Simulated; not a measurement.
## K2MoO4: muon and muonium states

Aim: the sites at which an implanted muon comes to rest in K2MoO4, and what a muon-spin experiment would see there. The muon is a hydrogen atom in the runs.

Program: an electronic-structure code. Level of theory: DFT, PBE, plane-wave PAW, PAW set soft_2, spin-polarised where the cell is neutral, scalar-relativistic. Results are calculated unless marked as measured.

## (1) Set-up

The cell holds 15 atoms: 2 Mo, 4 K, 8 O and 1 H. Cell: a = 6.081 Å, b = 6.882 Å, c = 7.538 Å, α = 67.1°, β = 90.0°, γ = 63.8°. It derives from K2MoO4. Nearest the centre at fractional (0.286, -0.007, 0.497): H15 at 0.00 Å, O13 at 2.25 Å, O14 at 2.31 Å, K4 at 2.40 Å, O12 at 2.45 Å, K3 at 2.47 Å, O11 at 2.53 Å, K5 at 2.63 Å. The cell carries charge +1.

## (2) Start at (0.286, -0.007, 0.497), cell charge +1

The muon is put into a void, 2.25 Å from the nearest atom. The cell has one electron fewer, as for a bare positive muon.

The input, input.yaml:

```yaml
crystal:
  lattice:
    - [0.0, 6.081, 0.0]
    - [-6.174, 3.0405, 0.0]
    - [-3.27366332, 0.0, 6.79003479]
  atoms:
    - { symbol: Mo, position: [0.82442, 0.35116, 0.77329] }
    - { symbol: Mo, position: [0.17558, 0.64884, 0.22671] }
    - { symbol: K, position: [0.4906, 0.0188, 0.7648] }
    - { symbol: K, position: [0.5094, 0.9812, 0.2352] }
    - { symbol: K, position: [0.1547, 0.6906, 0.745] }
    - { symbol: K, position: [0.8453, 0.3094, 0.255] }
    - { symbol: O, position: [0.9096, 0.714, 0.0785] }
    - { symbol: O, position: [0.6236, 0.286, 0.9215] }
    - { symbol: O, position: [0.0904, 0.286, 0.9215] }
    - { symbol: O, position: [0.3764, 0.714, 0.0785] }
    - { symbol: O, position: [0.9122, 0.1756, 0.6382] }
    - { symbol: O, position: [0.0878, 0.8244, 0.3618] }
    - { symbol: O, position: [0.6667, 0.6666, 0.6176] }
    - { symbol: O, position: [0.3333, 0.3334, 0.3824] }
    - { symbol: H, position: [0.28598, -0.00654, 0.49705] }
total_charge: 1
kpoints:
  mp_grid: { grid: [2, 2, 2] }
scf:
  lower_state_search: "off"
  occupations: { method: fermi_dirac, width: 0.02 }
hamiltonian:
  xc: pbe
output:
  efg:
    contact_densities: true
    quadrupole_moments_barn: { Mo: -0.022, K: 0.0603, O: -0.02558 }
  forces: true
# [... lines on directions and stored grids left out ...]
relax:
  f_tol: 0.03
  max_steps: 35
```

Command:

```sh
$ dft run input.yaml --threads 4 --pin off --max-ram 8192MiB --backend cpu --events-out ev --progress --plain --runs-dir out
```

Numbers of over 12 decimals in the logs are rounded to 6 here.

The log of the run:

```text
Mo: output.efg is read without spin–orbit coupling, which moves field gradients at and beside such atoms by some per cent and up to a factor of two; PAW files take it under magnetization.noncollinear and magnetization.spin_orbit
Engine: dft, aarch64-unknown-linux-gnu
Pseudopotentials: kind: paw
Pseudopotential: Mo, paw, valence charge 14, recommended cutoff 420 eV (normal), Mo.paw
Pseudopotential: K, paw, valence charge 9, recommended cutoff 420 eV (normal), K.paw
Pseudopotential: O, paw, valence charge 6, recommended cutoff 420 eV (normal), O.paw
Pseudopotential: H, paw, valence charge 1, recommended cutoff 420 eV (normal), H.paw
Functional definition: PBE
  parameter kappa = 0.804
  parameter beta = 0.066725
  exchange = pbe_x(kappa = kappa, mu = beta*pi^2/3)
  correlation = pbe_c(beta = beta)
Crystal: 15 atoms, lattice volume = 254.926 Å³
Basis set: ecut = 420 eV, 4987 PW (Γ), exchange–correlation on 90×96×108 points (8 copies of the dense FFT grid, shifted against one another)
Bands: 71, of which v1, the nominal top of the filled ones, is band 56 counted from 1 (55 counted from 0)
Symmetry: 1 space group operations
Space group: P1 (ITA 1), of the structure as read, at distance tolerance 6.3e-5 Å
k-points: 8
Non-local potential: Mo, projectors of the file, l = 0: 3, l = 1: 2, l = 2: 2, l = 3: 1
Non-local potential: K, projectors of the file, l = 0: 3, l = 1: 2, l = 2: 2
Non-local potential: O, projectors of the file, l = 0: 2, l = 1: 2, l = 2: 1
Non-local potential: H, projectors of the file, l = 0: 2, l = 1: 1
PAW form: soft (Blöchl's): semilocal exchange-correlation on the pseudo side does not see the compensation charge
PAW one-centre angular grid: Mo, 590 points (default); XC on 64 Gauss nodes
PAW one-centre angular grid: K, 110 points (default); XC on 64 Gauss nodes
PAW one-centre angular grid: O, 110 points (default); XC on 64 Gauss nodes
PAW one-centre angular grid: H, 110 points (default); XC on 64 Gauss nodes
Initial density: superposition of atomic densities (neutral atoms scaled as one to the charged cell's electrons: chi_scale 0, normalization atom), corrected by the library's trained network
Initial wavefunctions: pseudopotential atomic-orbital guess
Functional: x = pbe(κ = 0.804, μ = 0.219515), c = pbe(β = 0.066725)
SCF iter   1: F=—  HF=-20631.729884 eV  |F-HF|=—  |Δ(HF+E_count)|=         —  Δρ=3.57e-2  dr2=7.04e0  ethr=1.77e-3  ⟨swp⟩=5.9  Hψ=2255  notcnv=0  defer=9
preconditioner: auto → Resta (q_TF=auto, 2.379 Å⁻¹)  ε∞=3.9  [insulator: Δε(μ)=2.510 eV  Ē_g=12.760 eV  σ=0.020 eV  W_gap=1.00  n_scr=60 (ndim 8)  ℏωp=21.8 eV  f_vac=0.096  D(μ)=0.00/eV (n_scr^D=0)  ε∞_Penn≈3.9]
[...]
NSCF: frozen V_eff on 8 k-points
[...]
SCF converged after 9 iterations
Free energy (F): -20634.609297 eV
Harris-Foulkes:  -20634.609297 eV  (|F-HF|=1.19e-8)
Internal energy: -20634.609297 eV  (E = F + TS)
E sigma→0 (E₀):  -20634.609297 eV
Fermi energy:    5.466486 eV
[...]
--- Forces (eV/Å), atoms counted from 1 ---
  atom   1  Mo     0.02460193    -0.02472711     0.01506384
  atom   2  Mo    -0.00821825    -0.00563697    -0.01479354
  atom   3  K     -0.00221186    -0.00069438     0.00490357
  atom   4  K     -0.00251018     0.00053032    -0.01102969
  atom   5  K      0.00057801     0.00558087    -0.00590706
  atom   6  K     -0.00126010     0.00146245    -0.00135649
  atom   7  O     -0.00551388     0.00380064     0.01236242
  atom   8  O     -0.00459562     0.02472194    -0.01993143
[...]
atom  12  O     -0.00343404    -0.00416297     0.00829565
  atom  13  O     -0.00557425    -0.01469141     0.00045555
  atom  14  O      0.01193895     0.00375906     0.01087594
  atom  15  H      0.01805498     0.02491156     0.01603136
  max |Σ_I F_I| component: 2.10e-5 eV/Å
--- PAW observables at the nuclei: V_zz in 10²¹ V/m², potentials from the cell's mean, atoms counted from 1 ---
[...]
atom  14  O  V_zz =    -0.946566   η = 0.8835   by run symmetry: allowed   C_q = +0.5855 MHz
            electrostatic potential = -620.377849 V   contact ρ = 2159.456328 e/Å³
  atom  15  H  V_zz =    +1.472856   η = 0.0911   by run symmetry: allowed
            electrostatic potential = -36.965286 V   contact ρ = 2.436918 e/Å³
--- Band table (eV; the first three rows and the last of 8) ---
  k-point 0: bands = [... 52 lower, 3.0229, 3.2467, 3.3091, 3.4768, 7.4711, 7.5876, 8.1060, 8.3089, ... 11 higher]
  k-point 1: bands = [... 52 lower, 3.0430, 3.2473, 3.3063, 3.4807, 7.4709, 7.6082, 8.1295, 8.2874, ... 11 higher]
  k-point 2: bands = [... 52 lower, 2.9949, 3.2456, 3.3372, 3.4677, 7.5430, 7.6694, 8.2160, 8.3125, ... 11 higher]
  k-point 7: bands = [... 52 lower, 3.0748, 3.1910, 3.3355, 3.4053, 7.4930, 7.7703, 8.1422, 8.3463, ... 11 higher]
--- Relaxed structure (18 steps of the walk, 18 accepted, 0 SCFs on fresh bases) ---
  F+E_penalty+E_count = -20634.60929750 eV   max|allowed force component| = 2.491e-2 eV/Å
  atoms:
    - { symbol: Mo, position: [0.787471, 0.370628, 0.762739] }
    - { symbol: Mo, position: [0.203353, 0.654469, 0.240391] }
    - { symbol: K, position: [0.454387, 0.039240, 0.754617] }
    - { symbol: K, position: [0.495449, 1.022866, 0.209454] }
    - { symbol: K, position: [0.114233, 0.711961, 0.769862] }
    - { symbol: K, position: [0.857638, 0.326387, 0.253831] }
    - { symbol: O, position: [0.907358, 0.744295, 0.110842] }
    - { symbol: O, position: [0.585025, 0.296231, 0.903907] }
    - { symbol: O, position: [0.037838, 0.331624, 0.913372] }
    - { symbol: O, position: [0.385292, 0.722396, 0.067404] }
    - { symbol: O, position: [0.905905, 0.187008, 0.640388] }
    - { symbol: O, position: [0.182946, 0.807806, 0.395246] }
    - { symbol: O, position: [0.593657, 0.698353, 0.587140] }
    - { symbol: O, position: [0.354979, 0.338432, 0.379073] }
    - { symbol: H, position: [0.420449, -0.258237, 0.508784] }
```

It took 87 s on 4 threads of Arm Neoverse N1, shared host; peak memory 0.81 GiB; 5.3 min of CPU time.

Relaxation path:

| step | energy less that of the first step (eV) | largest force component (eV/Å) |
| --- | --- | --- |
| 1 | 0.0000 | 1.4933 |
| 2 | -0.4917 | 1.0394 |
| 3 | -0.9668 | 2.0794 |
| 4 | -1.8530 | 3.3215 |
| 5 | -3.2150 | 3.5080 |
| 6 | -3.6310 | 3.9027 |
| 7 | -3.9837 | 1.0289 |
| 8 | -4.0918 | 1.0341 |
| 9 | -4.2467 | 1.0121 |
| 10 | -4.4028 | 0.8293 |
| 11 | -4.5358 | 0.7028 |
| 12 | -4.6364 | 0.4627 |
| 13 | -4.6516 | 0.2410 |
| 14 | -4.6604 | 0.0972 |
| 15 | -4.6623 | 0.0566 |
| 16 | -4.6631 | 0.0278 |
| 17 | -4.6638 | 0.0355 |
| 18 | -4.6644 | 0.0249 |

The atoms that moved most (Å):

| atom | dx | dy | dz | length |
| --- | --- | --- | --- | --- |
| H15 | 1.516 | 0.052 | 0.080 | 1.519 |
| O12 | -0.007 | 0.528 | 0.227 | 0.575 |
| O13 | -0.096 | -0.348 | -0.207 | 0.416 |
| O7 | -0.293 | 0.078 | 0.220 | 0.374 |
| K5 | -0.213 | -0.181 | 0.169 | 0.327 |
| O9 | -0.255 | -0.181 | -0.055 | 0.318 |
| K4 | -0.173 | 0.042 | -0.175 | 0.249 |
| O8 | -0.006 | -0.203 | -0.119 | 0.236 |

Final coordinates:

```xyz
15
Lattice="0.0000 6.0810 0.0000 -6.1740 3.0405 0.0000 -3.2737 0.0000 6.7900" Properties=species:S:1:pos:R:3 pbc="T T T"
Mo   -4.7852    5.9155    5.1790
Mo   -4.8277    3.2265    1.6323
K    -2.7126    2.8824    5.1239
K    -7.0009    6.1228    1.4222
K    -6.9159    2.8594    5.2274
K    -2.8461    6.2077    1.7235
O    -4.9581    7.7807    0.7526
O    -4.7880    4.4582    6.1376
O    -5.0375    1.2384    6.2018
O    -4.6807    4.5394    0.4577
O    -3.2510    6.0774    4.3483
O    -6.2813    3.5686    2.6837
O    -6.2337    5.7334    3.9867
O    -3.3304    3.1876    2.5739
H    -0.0712    1.7716    3.4547
```

Nearest to the muon at the end: O 1.06 Å, O 1.46 Å, Mo 2.51 Å, K 2.53 Å, K 2.72 Å, Mo 2.80 Å. The second moment of the nuclear dipoles gives a zero-field width Δ of 0.026 μs⁻¹.

## (3) Start at (0.286, -0.007, 0.497), neutral cell

The muon is put into a void, 2.25 Å from the nearest atom. The cell keeps the electron, as for muonium.

input.yaml, as its differences from that of step 2:

```diff
@@ -20,4 +20,5 @@
     - { symbol: O, position: [0.3333, 0.3334, 0.3824] }
-    - { symbol: H, position: [0.28598, -0.00654, 0.49705] }
-total_charge: 1
+    - { symbol: H, position: [0.28598, -0.00654, 0.49705], spin: 0.8 }
+magnetization:
+  spin_polarized: true
 kpoints:
```

The log of the run:

```text
[...]
Crystal: 15 atoms, lattice volume = 254.926 Å³
Basis set: ecut = 420 eV, 4987 PW (Γ), exchange–correlation on 90×96×108 points (8 copies of the dense FFT grid, shifted against one another)
Bands: 72, of which v1, the nominal top of the filled ones, is band 57 counted from 1 (56 counted from 0)
Symmetry: 1 space group operations
[...]
k-points: 8
[...]
Starting moments: Σ|m| = 0.8 μB on 1 of 15 sites
[...]
SCF iter   1: F=—  HF=-20641.627348 eV  |F-HF|=—  |Δ(HF+E_count)|=         —  Δρ=5.19e-2 (↑5.19e-2 ↓5.07e-2)  dr2=5.83e1  dr2_m=5.33e-2  M=1.000 μB ∫|m|=1.009 μB  β_m=0.30  ethr=3.10e-3  ⟨swp⟩=8.4  Hψ=5275  notcnv=0  defer=9
[...]
spin=Collinear: Resta preconditioning applied to the charge; magnetization (m = ρ↑ − ρ↓) channel mixes plain (no charge-response kernel on spin).
[...]
--- Relaxed structure (6 steps of the walk, 6 accepted, 0 SCFs on fresh bases) ---
  F+E_penalty+E_count = -20626.18397093 eV   max|allowed force component| = 2.274e-2 eV/Å
  atoms:
    - { symbol: Mo, position: [0.826072, 0.351266, 0.773307] }
    - { symbol: Mo, position: [0.178705, 0.648695, 0.226195] }
    - { symbol: K, position: [0.500801, 0.020864, 0.767564] }
    - { symbol: K, position: [0.523593, 0.979607, 0.231377] }
    - { symbol: K, position: [0.145490, 0.683338, 0.751528] }
    - { symbol: K, position: [0.832957, 0.316159, 0.248654] }
    - { symbol: O, position: [0.910810, 0.706821, 0.075923] }
    - { symbol: O, position: [0.614481, 0.295082, 0.922266] }
    - { symbol: O, position: [0.100962, 0.275361, 0.925963] }
    - { symbol: O, position: [0.379400, 0.723377, 0.074991] }
    - { symbol: O, position: [0.902552, 0.175052, 0.639197] }
    - { symbol: O, position: [0.078597, 0.824476, 0.360778] }
    - { symbol: O, position: [0.684565, 0.664705, 0.614994] }
    - { symbol: O, position: [0.348074, 0.335116, 0.384164] }
    - { symbol: H, position: [0.258921, -0.00645879, 0.500149] }
[key lines of the parts left out:]
SCF converged after 7 iterations
Magnetization: 1.0000 μB (57.0000 up, 56.0000 down)
Free energy (F): -20626.183971 eV
Fermi energy:    5.414858 eV
```

Wall time 49 s (4 threads); peak memory 0.88 GiB; 3.1 min of CPU time.

Step by step:

| step | energy less that of the first step (eV) | largest force component (eV/Å) |
| --- | --- | --- |
| 1 | 0.0000 | 1.3653 |
| 2 | -0.1117 | 0.6854 |
| 3 | -0.1519 | 0.1291 |
| 4 | -0.1560 | 0.0732 |
| 5 | -0.1574 | 0.0334 |
| 6 | -0.1577 | 0.0227 |

The atoms that moved most (Å):

| atom | dx | dy | dz | length |
| --- | --- | --- | --- | --- |
| H15 | -0.011 | -0.164 | 0.021 | 0.166 |
| O13 | 0.020 | 0.103 | -0.018 | 0.106 |
| O14 | -0.016 | 0.095 | 0.012 | 0.097 |
| K5 | 0.023 | -0.078 | 0.044 | 0.093 |
| K4 | 0.022 | 0.081 | -0.026 | 0.088 |
| K3 | -0.022 | 0.068 | 0.019 | 0.074 |
| K6 | -0.021 | -0.055 | -0.043 | 0.073 |
| O10 | -0.046 | 0.047 | -0.024 | 0.070 |

The relaxed structure:

```
Mo K O H
1.0
     0.00000    6.08100    0.00000
    -6.17400    3.04050    0.00000
    -3.27366    0.00000    6.79003
Mo K O H
2 4 8 1
Direct
  0.82607 0.35127 0.77331
  0.17871 0.64869 0.22620
  0.50080 0.02086 0.76756
  0.52359 0.97961 0.23138
  0.14549 0.68334 0.75153
  0.83296 0.31616 0.24865
  0.91081 0.70682 0.07592
  0.61448 0.29508 0.92227
  0.10096 0.27536 0.92596
  0.37940 0.72338 0.07499
  0.90255 0.17505 0.63920
  0.07860 0.82448 0.36078
  0.68457 0.66471 0.61499
  0.34807 0.33512 0.38416
  0.25892 0.99354 0.50015
```

Nearest to the muon at the end: O 2.40 Å, O 2.42 Å, O 2.45 Å, O 2.47 Å, K 2.59 Å, K 2.60 Å. The cell keeps 1.00 μB; muon coupling A_iso 4445 MHz.

## (4) Start at (1.088, 0.702, 0.086), cell charge +1

The muon is put 1.03 Å from its nearest atom, a rough guess at a bonding site. The cell has one electron fewer, as for a bare positive muon.

input.yaml, as its differences from that of step 3:

```diff
@@ -20,5 +20,4 @@
     - { symbol: O, position: [0.3333, 0.3334, 0.3824] }
-    - { symbol: H, position: [0.28598, -0.00654, 0.49705], spin: 0.8 }
-magnetization:
-  spin_polarized: true
+    - { symbol: H, position: [1.08827, 0.702, 0.08586] }
+total_charge: 1
 kpoints:
@@ -35,3 +34,2 @@
   forces: true
-# [... lines on directions and stored grids left out ...]
 relax:
```

The log of the run:

```text
[...]
Crystal: 15 atoms, lattice volume = 254.926 Å³
Basis set: ecut = 420 eV, 4987 PW (Γ), exchange–correlation on 90×96×108 points (8 copies of the dense FFT grid, shifted against one another)
Bands: 71, of which v1, the nominal top of the filled ones, is band 56 counted from 1 (55 counted from 0)
Symmetry: 1 space group operations
[...]
k-points: 8
[...]
SCF iter   1: F=—  HF=-20622.425924 eV  |F-HF|=—  |Δ(HF+E_count)|=         —  Δρ=2.21e-2  dr2=1.72e0  ethr=1.77e-3  ⟨swp⟩=6.2  Hψ=2484  notcnv=0  defer=9
[...]
SCF iter  10: F=-20621.849244 eV  HF=-20621.849245 eV  |F-HF|=7.03e-7  |Δ(HF+E_count)|=   2.63e-6  Δρ=5.36e-5  dr2=7.05e-6  ethr=2.01e-8  ⟨swp⟩=3.0  Hψ=1884  notcnv=0
SCF 1 converged in 10 iterations: F = -20621.849244 eV  dr2 = 7.05e-6
[...]
electrostatic potential = -36.977701 V   contact ρ = 2.543911 e/Å³
--- Relaxed structure (17 steps of the walk, 16 accepted, 0 SCFs on fresh bases) ---
  F+E_penalty+E_count = -20634.46637212 eV   max|allowed force component| = 1.687e-2 eV/Å
  atoms:
    - { symbol: Mo, position: [0.824792, 0.329050, 0.803606] }
    - { symbol: Mo, position: [0.202847, 0.651876, 0.227331] }
    - { symbol: K, position: [0.467102, -0.012028, 0.766590] }
    - { symbol: K, position: [0.528799, 0.985421, 0.250999] }
    - { symbol: K, position: [0.164673, 0.636497, 0.727469] }
    - { symbol: K, position: [0.884764, 0.290017, 0.293219] }
    - { symbol: O, position: [0.947788, 0.750937, 0.019578] }
    - { symbol: O, position: [0.614728, 0.303609, 0.960934] }
    - { symbol: O, position: [0.106228, 0.257213, 0.943331] }
    - { symbol: O, position: [0.453560, 0.685155, 0.135391] }
    - { symbol: O, position: [0.898085, 0.109304, 0.704411] }
    - { symbol: O, position: [0.081073, 0.834617, 0.349729] }
    - { symbol: O, position: [0.689947, 0.630234, 0.620175] }
    - { symbol: O, position: [0.298389, 0.350107, 0.389004] }
    - { symbol: H, position: [0.925495, 0.899990, -0.105906] }
[key lines of the parts left out:]
SCF converged after 8 iterations
Free energy (F): -20634.466372 eV
Fermi energy:    5.456318 eV
```

It took 63 s on 4 threads; peak memory 0.79 GiB.

The steps of the relaxation:

| step | energy less that of the first step (eV) | largest force component (eV/Å) |
| --- | --- | --- |
| 1 | 0.0000 | 43.8549 |
| 2 | -8.0976 | 12.8004 |
| 3 | -10.3378 | 5.3266 |
| 4 | -11.2353 | 2.2496 |
| 5 | -11.6554 | 2.0222 |
| 6 | -11.9687 | 0.7710 |
| 7 | -12.1599 | 0.9170 |
| 8 | -12.3204 | 0.8148 |
| 9 | -12.4479 | 0.6305 |
| 10 | -12.5421 | 0.3199 |
| 11 | -12.5761 | 0.2045 |
| 12 | -12.6031 | 0.1765 |
| 13 | -12.6127 | 0.2045 |
| 14 | -12.6154 | 0.1801 |
| 15 | -12.6168 | 0.0617 |
| 16 | -12.6165 | 0.0520 |
| 17 | -12.6171 | 0.0169 |

Relaxation step 16 was tried and not accepted.

The atoms that moved most (Å):

| atom | dx | dy | dz | length |
| --- | --- | --- | --- | --- |
| H15 | -0.595 | -0.388 | -1.302 | 1.483 |
| O11 | 0.193 | -0.287 | 0.450 | 0.567 |
| O10 | -0.008 | 0.382 | 0.386 | 0.543 |
| O7 | -0.035 | 0.345 | -0.400 | 0.529 |
| K5 | 0.391 | -0.104 | -0.119 | 0.422 |
| O8 | -0.238 | 0.000 | 0.268 | 0.358 |
| K6 | -0.005 | 0.181 | 0.260 | 0.316 |
| K3 | 0.184 | -0.237 | 0.012 | 0.300 |

Nearest to the muon at the end: O 1.04 Å, O 1.53 Å, Mo 2.49 Å, Mo 2.53 Å, K 2.53 Å, K 2.67 Å. The second moment of the nuclear dipoles gives a zero-field width Δ of 0.028 μs⁻¹.

(Continued in part 2 of 2.)

[Logs are printed without paths, hosts, clocks, repeated set-up lines and the standing remarks that a program may print on its own settings, such as how far it seeks lower states.]

[Hosts, paths, dates, database ids (printed as entryN), source tags and the programs' standing remarks are cut or masked in the printed files.]
